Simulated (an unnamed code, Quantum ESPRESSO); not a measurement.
# MgO2: band edges in two programs

Aim: do two plane-wave programs agree on the gap, masses and deformation potentials of MgO2?

Main program and level: Quantum ESPRESSO 7.5 and the unnamed code; DFT PBEsol, scalar-relativistic, plane waves, PseudoDojo stringent norm-conserving pseudopotentials, in the first sound run; inputs show where later runs differ.

## 1. Set-up

Symmetry: R-3m, No. 166, trigonal system. The conventional cell has a = 3.169 Å, b = 3.169 Å, c = 10.370 Å, α = 90.00°, β = 90.00°, γ = 120.00°. Nearest to Mg lie 6 O at 2.08 Å. Nearest to O lie 1 O at 1.47 Å and 3 Mg at 2.08 Å. Farther neighbours and most contacts between anions are not listed.

As a file:

```cif
data_structure
_symmetry_space_group_name_H-M 'R-3m:H'
_symmetry_Int_Tables_number 166
_cell_length_a 3.1688
_cell_length_b 3.1688
_cell_length_c 10.3701
_cell_angle_alpha 90.000
_cell_angle_beta 90.000
_cell_angle_gamma 120.000
_cell_volume 90.18
loop_
_atom_site_label
_atom_site_type_symbol
_atom_site_symmetry_multiplicity
_atom_site_Wyckoff_symbol
_atom_site_fract_x
_atom_site_fract_y
_atom_site_fract_z
_atom_site_occupancy
Mg1 Mg 3 a 0.00000 0.00000 0.00000 1
O1 O 6 c 0.66667 0.33333 0.76246 1
```

## 2. Ground state, Quantum ESPRESSO

The self-consistent density of the unstrained cell, on which its band runs build.

Input file scf.in:

```
 &control
    calculation='scf',
    prefix='x',
    outdir='./tmp',
    pseudo_dir='./pseudo',
    tprnfor=.true.,
    tstress=.true.,
 /
 &system
    ibrav=0,
    nat=3,
    ntyp=2,
    ecutwfc=92.0,
    occupations='fixed',
    nbnd=13,
 /
 &electrons
    conv_thr=1.0d-12,
    mixing_beta=0.7,
    electron_maxstep=100,
 /
ATOMIC_SPECIES
 Mg     24.3050  Mg.upf
 O      15.9990  O.upf
CELL_PARAMETERS angstrom
     1.584393517    0.914750024    3.456714107
    -1.584393517    0.914750024    3.456714107
     0.000000000   -1.829500047    3.456714107
ATOMIC_POSITIONS crystal
 Mg     0.000000000   0.000000000   0.000000000
 O      0.429122485   0.429122485   0.429122485
 O      0.570877515   0.570877515   0.570877515
K_POINTS automatic
 9 9 9 0 0 0
```

The run is started by

```bash
> OMP_NUM_THREADS=1 mpirun -n 4 pw.x -nk 4 -in scf.in > scf.out
```

What it wrote:

```text
Program PWSCF v.7.5

     This program is part of the open-source Quantum ESPRESSO suite
     for quantum simulation of materials; please cite
         "P. Giannozzi et al., J. Phys.:Condens. Matter 21 395502 (2009);
         "P. Giannozzi et al., J. Phys.:Condens. Matter 29 465901 (2017);
         "P. Giannozzi et al., J. Chem. Phys. 152 154105 (2020);
     in publications or presentations arising from this work. More details at

     Message from routine setup:
     using ibrav=0 with symmetry is DISCOURAGED, use correct ibrav instead

     G-vector sticks info
     --------------------
     sticks:   dense  smooth     PW     G-vecs:    dense   smooth      PW
     Sum        1187    1187    369                24141    24141    4151

     Using Slab Decomposition

     bravais-lattice index     =            0
     lattice parameter (alat)  =       7.3907  a.u.
     unit-cell volume          =     202.8508 (a.u.)^3
     number of atoms/cell      =            3
     number of atomic types    =            2
     number of electrons       =        22.00
     number of Kohn-Sham states=           13
     kinetic-energy cutoff     =      92.0000  Ry
     charge density cutoff     =     368.0000  Ry
     scf convergence threshold =      1.0E-12
     mixing beta               =       0.7000
     number of iterations used =            8  plain     mixing
     Exchange-correlation= PBESOL
                           (   1   4  10   8   0   0   0)

     celldm(1)=   7.390724  celldm(2)=   0.000000  celldm(3)=   0.000000
     celldm(4)=   0.000000  celldm(5)=   0.000000  celldm(6)=   0.000000

     crystal axes: (cart. coord. in units of alat)
               a(1) = (   0.405112   0.233891   0.883843 )
               a(2) = (  -0.405112   0.233891   0.883843 )
               a(3) = (   0.000000  -0.467783   0.883843 )

     reciprocal axes: (cart. coord. in units 2 pi/alat)
               b(1) = (  1.234227  0.712581  0.377141 )
               b(2) = ( -1.234227  0.712581  0.377141 )
               b(3) = (  0.000000 -1.425163  0.377141 )

     PseudoPot. # 1 for Mg read from file:
     ./pseudo/Mg.upf
     Pseudo is Norm-conserving, Zval = 10.0
     Using radial grid of 1510 points,  4 beta functions with:
                l(1) =   0
                l(2) =   0
                l(3) =   1
                l(4) =   1

     PseudoPot. # 2 for O  read from file:
     ./pseudo/O.upf
     Pseudo is Norm-conserving + core correction, Zval =  6.0
     Using radial grid of  936 points,  5 beta functions with:
                l(1) =   0
                l(2) =   0
                l(3) =   1
                l(4) =   1
                l(5) =   2

     atomic species   valence    mass     pseudopotential
     Mg               10.00    24.30500     Mg( 1.00)
     O                 6.00    15.99900     O ( 1.00)

     12 Sym. Ops., with inversion, found

   Cartesian axes

     site n.     atom                  positions (alat units)
         1        Mg     tau(   1) = (   0.0000000   0.0000000   0.0000000  )
         2        O      tau(   2) = (  -0.0000000   0.0000000   1.1378313  )
         3        O      tau(   3) = (  -0.0000000   0.0000000   1.5136990  )

     number of k points=    85
                       cart. coord. in units 2pi/alat
        k(    1) = (   0.0000000   0.0000000   0.0000000), wk =   0.0027435
        k(    2) = (   0.0000000  -0.1583514   0.0419045), wk =   0.0164609
        k(    3) = (   0.0000000  -0.3167028   0.0838090), wk =   0.0164609
        k(    4) = (   0.0000000  -0.4750542   0.1257136), wk =   0.0164609
        k(    5) = (   0.0000000  -0.6334056   0.1676181), wk =   0.0164609
        k(    6) = (  -0.1371363  -0.0791757   0.0838090), wk =   0.0164609
        k(    7) = (  -0.1371363  -0.2375271   0.1257136), wk =   0.0329218
        k(    8) = (  -0.1371363  -0.3958785   0.1676181), wk =   0.0329218
        k(    9) = (  -0.1371363  -0.5542299   0.2095226), wk =   0.0329218
        k(   10) = (  -0.1371363   0.7125813  -0.1257136), wk =   0.0329218
        k(   11) = (  -0.1371363   0.5542299  -0.0838090), wk =   0.0329218
        k(   12) = (  -0.1371363   0.3958785  -0.0419045), wk =   0.0329218
        k(   13) = (  -0.1371363   0.2375271  -0.0000000), wk =   0.0164609
        k(   14) = (  -0.2742727  -0.1583514   0.1676181), wk =   0.0164609
        k(   15) = (  -0.2742727  -0.3167028   0.2095226), wk =   0.0329218
        k(   16) = (  -0.2742727  -0.4750542   0.2514271), wk =   0.0329218
[...]
k(   78) = (   0.0000000   1.1084599   0.0838090), wk =   0.0164609
        k(   79) = (   0.0000000   0.9501085   0.1257136), wk =   0.0164609
        k(   80) = (  -0.1371363  -0.0791757   0.4609498), wk =   0.0164609
        k(   81) = (  -0.1371363   1.1876356   0.1257136), wk =   0.0329218
        k(   82) = (  -0.1371363   1.0292842   0.1676181), wk =   0.0329218
        k(   83) = (   0.9599544   0.5542299  -0.2095226), wk =   0.0164609
        k(   84) = (  -0.0000000  -0.0000000   0.5028543), wk =   0.0054870
        k(   85) = (  -0.0000000   1.2668113   0.1676181), wk =   0.0164609

     Dense  grid:    24141 G-vectors     FFT dimensions: (  45,  45,  45)

     Initial potential from superposition of free atoms

     starting charge      21.9992, renormalised to      22.0000
     Starting wfcs are   13 randomized atomic wfcs

     per-process dynamical memory:    34.0 Mb

     Self-consistent Calculation

     iteration #  1     ecut=    92.00 Ry     beta= 0.70
     Davidson diagonalization with overlap
     ethr =  1.00E-02,  avg # of iterations =  3.7

     total energy              =    -184.56385833 Ry
     estimated scf accuracy    <       0.31652066 Ry

     iteration #  2     ecut=    92.00 Ry     beta= 0.70
     Davidson diagonalization with overlap
     ethr =  1.44E-03,  avg # of iterations =  2.3

     total energy              =    -184.63763935 Ry
     estimated scf accuracy    <       0.09588040 Ry

     iteration #  3     ecut=    92.00 Ry     beta= 0.70
     Davidson diagonalization with overlap
     ethr =  4.36E-04,  avg # of iterations =  2.1

     total energy              =    -184.65801260 Ry
     estimated scf accuracy    <       0.00275847 Ry

     iteration #  4     ecut=    92.00 Ry     beta= 0.70
     Davidson diagonalization with overlap
     ethr =  1.25E-05,  avg # of iterations =  2.6

     total energy              =    -184.65837480 Ry
     estimated scf accuracy    <       0.00018829 Ry

     iteration #  5     ecut=    92.00 Ry     beta= 0.70
     Davidson diagonalization with overlap
     ethr =  8.56E-07,  avg # of iterations =  2.4

[...]
-66.3796 -33.3689 -33.3666 -33.3511 -14.3494  -8.2313  -0.0149   1.1476
     2.3899   4.9809   6.0636  10.8335  15.5320

          k =-0.2743 0.7918-0.0838 (  3031 PWs)   bands (ev):

[...]
k =-0.2743 0.6334-0.0419 (  3025 PWs)   bands (ev):

[...]
k =-0.2743 0.4751-0.0000 (  3029 PWs)   bands (ev):

[...]
k =-0.4114-0.2375 0.2514 (  3029 PWs)   bands (ev):

[...]
k =-0.4114-0.3959 0.2933 (  3027 PWs)   bands (ev):

[...]
k =-0.4114 0.8709-0.0419 (  3022 PWs)   bands (ev):

[...]
k =-0.4114 0.7126-0.0000 (  3031 PWs)   bands (ev):

[...]
k =-0.5485-0.3167 0.3352 (  3038 PWs)   bands (ev):

[...]
k =-0.5485 0.9501-0.0000 (  3028 PWs)   bands (ev):

[...]
k =-0.0000-0.0000 0.1257 (  3020 PWs)   bands (ev):

[...]
k =-0.0000-0.1584 0.1676 (  3015 PWs)   bands (ev):

[...]
k =-0.0000-0.3167 0.2095 (  3015 PWs)   bands (ev):

[...]
k =-0.0000-0.4751 0.2514 (  3020 PWs)   bands (ev):

[...]
k =-0.0000 0.7918-0.0838 (  3027 PWs)   bands (ev):

[...]
k =-0.0000 0.6334-0.0419 (  3033 PWs)   bands (ev):

[...]
k =-0.0000 0.4751-0.0000 (  3032 PWs)   bands (ev):

[...]
k =-0.0000 0.3167 0.0419 (  3025 PWs)   bands (ev):

[...]
k =-0.1371-0.0792 0.2095 (  3016 PWs)   bands (ev):

[...]
k =-0.1371-0.2375 0.2514 (  3021 PWs)   bands (ev):

[...]
k =-0.1371 0.8709-0.0419 (  3021 PWs)   bands (ev):

[...]
k =-0.1371 0.7126-0.0000 (  3027 PWs)   bands (ev):

[...]
k =-0.1371 0.5542 0.0419 (  3027 PWs)   bands (ev):

[...]
k =-0.1371 0.3959 0.0838 (  3021 PWs)   bands (ev):

[...]
k =-0.2743 0.9501-0.0000 (  3024 PWs)   bands (ev):

[...]
k =-0.2743 0.7918 0.0419 (  3028 PWs)   bands (ev):

[...]
k =-0.2743 0.6334 0.0838 (  3032 PWs)   bands (ev):

[...]
k =-0.2743 0.4751 0.1257 (  3028 PWs)   bands (ev):

[...]
k =-0.4114 1.0293 0.0419 (  3027 PWs)   bands (ev):

[...]
k =-0.4114 0.8709 0.0838 (  3014 PWs)   bands (ev):

[...]
k =-0.4114 0.7126 0.1257 (  3032 PWs)   bands (ev):

[...]
k =-0.4114 0.5542 0.1676 (  3025 PWs)   bands (ev):

[...]
k = 0.6857 0.3959-0.2933 (  3038 PWs)   bands (ev):

[...]
k = 0.6857 0.2375-0.2514 (  3028 PWs)   bands (ev):

[...]
k = 0.6857 0.0792-0.2095 (  3039 PWs)   bands (ev):

[...]
k = 0.5485 0.3167-0.2095 (  3034 PWs)   bands (ev):

[...]
k = 0.5485 0.1584-0.1676 (  3026 PWs)   bands (ev):

[...]
k = 0.4114 0.2375-0.1257 (  3024 PWs)   bands (ev):

[...]
k =-0.0000-0.0000 0.2514 (  3002 PWs)   bands (ev):

[...]
k =-0.0000-0.1584 0.2933 (  2993 PWs)   bands (ev):

[...]
k =-0.0000-0.3167 0.3352 (  3019 PWs)   bands (ev):

[...]
k =-0.0000 0.9501-0.0000 (  3024 PWs)   bands (ev):

[...]
k =-0.0000 0.7918 0.0419 (  3025 PWs)   bands (ev):

[...]
k =-0.0000 0.6334 0.0838 (  3038 PWs)   bands (ev):

[...]
k =-0.1371-0.0792 0.3352 (  3002 PWs)   bands (ev):

[...]
k =-0.1371-0.2375 0.3771 (  3008 PWs)   bands (ev):

[...]
k =-0.1371 1.0293 0.0419 (  3019 PWs)   bands (ev):

[...]
k =-0.1371 0.8709 0.0838 (  3025 PWs)   bands (ev):

[...]
k =-0.1371 0.7126 0.1257 (  3024 PWs)   bands (ev):

[...]
k =-0.2743-0.1584 0.4190 (  3026 PWs)   bands (ev):

[...]
k =-0.2743 1.1085 0.0838 (  3025 PWs)   bands (ev):

[...]
k =-0.2743 0.9501 0.1257 (  3014 PWs)   bands (ev):

[...]
k =-0.2743 0.7918 0.1676 (  3014 PWs)   bands (ev):

[...]
k = 0.8228 0.4751-0.2514 (  3038 PWs)   bands (ev):

[...]
k = 0.8228 0.3167-0.2095 (  3023 PWs)   bands (ev):

[...]
k = 0.6857 0.3959-0.1676 (  3035 PWs)   bands (ev):

[...]
k = 0.0000 0.0000 0.3771 (  2996 PWs)   bands (ev):

[...]
k = 0.0000-0.1584 0.4190 (  3004 PWs)   bands (ev):

[...]
k = 0.0000 1.1085 0.0838 (  3011 PWs)   bands (ev):

   -66.3808 -33.3722 -33.3545 -33.3417 -14.3375  -9.0298   0.9589   1.9246
     2.6529   5.8488   6.3898   9.9318  13.4209

          k = 0.0000 0.9501 0.1257 (  3024 PWs)   bands (ev):

   -66.3799 -33.3700 -33.3670 -33.3446 -14.2621  -8.7681   0.4491   1.7184
     2.4864   5.0785   6.3288  10.2716  14.5915

          k =-0.1371-0.0792 0.4609 (  3009 PWs)   bands (ev):

   -66.3816 -33.3747 -33.3428 -33.3393 -14.3991  -9.2565   1.2758   2.5344
     2.6481   6.2995   6.7320   9.5117  12.2368

          k =-0.1371 1.1876 0.1257 (  3022 PWs)   bands (ev):

   -66.3811 -33.3732 -33.3505 -33.3414 -14.3304  -9.1747   1.1905   2.1882
     2.5502   5.8827   6.6076   9.7301  12.9757

          k =-0.1371 1.0293 0.1676 (  3017 PWs)   bands (ev):

   -66.3802 -33.3705 -33.3619 -33.3452 -14.2655  -8.9242   0.7631   1.9268
     2.3429   5.2253   6.4512  10.0847  14.2359

          k = 0.9600 0.5542-0.2095 (  3011 PWs)   bands (ev):

   -66.3808 -33.3725 -33.3544 -33.3418 -14.3019  -9.1349   1.1055   2.1092
     2.5181   5.6253   6.6360   9.7972  13.2554

          k =-0.0000-0.0000 0.5029 (  2996 PWs)   bands (ev):

   -66.3819 -33.3759 -33.3382 -33.3382 -14.3928  -9.4204   1.5151   2.7209
     2.7209   6.7287   6.7287   9.2221  11.6838

          k =-0.0000 1.2668 0.1676 (  3016 PWs)   bands (ev):

   -66.3816 -33.3750 -33.3428 -33.3392 -14.3547  -9.3749   1.4801   2.4883
     2.6678   6.4071   6.6907   9.3946  12.1067

     highest occupied, lowest unoccupied level (ev):     6.7320    9.2221

!    total energy              =    -184.65839844 Ry
     estimated scf accuracy    <          1.4E-13 Ry

     The total energy is the sum of the following terms:
     one-electron contribution =     -96.01429388 Ry
     hartree contribution      =      54.75079468 Ry
     xc contribution           =     -32.16069262 Ry
     ewald contribution        =    -111.23420663 Ry

     convergence has been achieved in  10 iterations

     Forces acting on atoms (cartesian axes, Ry/au):

     atom    1 type  1   force =     0.00000000    0.00000000    0.00000000
     atom    2 type  2   force =     0.00000000    0.00000000   -0.00001380
     atom    3 type  2   force =     0.00000000   -0.00000000    0.00001380

     Total force =     0.000020     Total SCF correction =     0.000002

     Computing stress (Cartesian axis) and pressure

          total   stress  (Ry/bohr**3)                   (kbar)     P=       -0.05
  -0.00000049   0.00000000   0.00000000           -0.07        0.00        0.00
   0.00000000  -0.00000049   0.00000000            0.00       -0.07        0.00
  -0.00000000   0.00000000  -0.00000014           -0.00        0.00       -0.02

     Writing all to output data dir ./tmp/x.save/ :
     XML data file, charge density, pseudopotentials, collected wavefunctions

   JOB DONE.
```

The job ended after 16 s (4 MPI ranks of Arm Neoverse V2, shared host; peak memory 0.08 GiB).

This step gave:

```
free energy                  : -2512.4055 eV
energy per atom              : -837.4685 eV
volume per atom              : 10.02 Å³
pressure                     : -0.005333 GPa
gap on the ground-state mesh : 2.490 eV
```

At this level the gap is 2.49 eV on the k-mesh of the self-consistent run, which can miss the band edges.

(Continued in part 2 of 4.)

[Launcher and loader lines and one remark on files are left out of these logs.]

[Logs are printed without paths, hosts, clocks, repeated set-up lines and the standing remarks that a program may print on its own settings, such as how far it seeks lower states.]

[Hosts, paths, dates, database ids (printed as entryN), source tags and the programs' standing remarks are cut or masked in the printed files.]
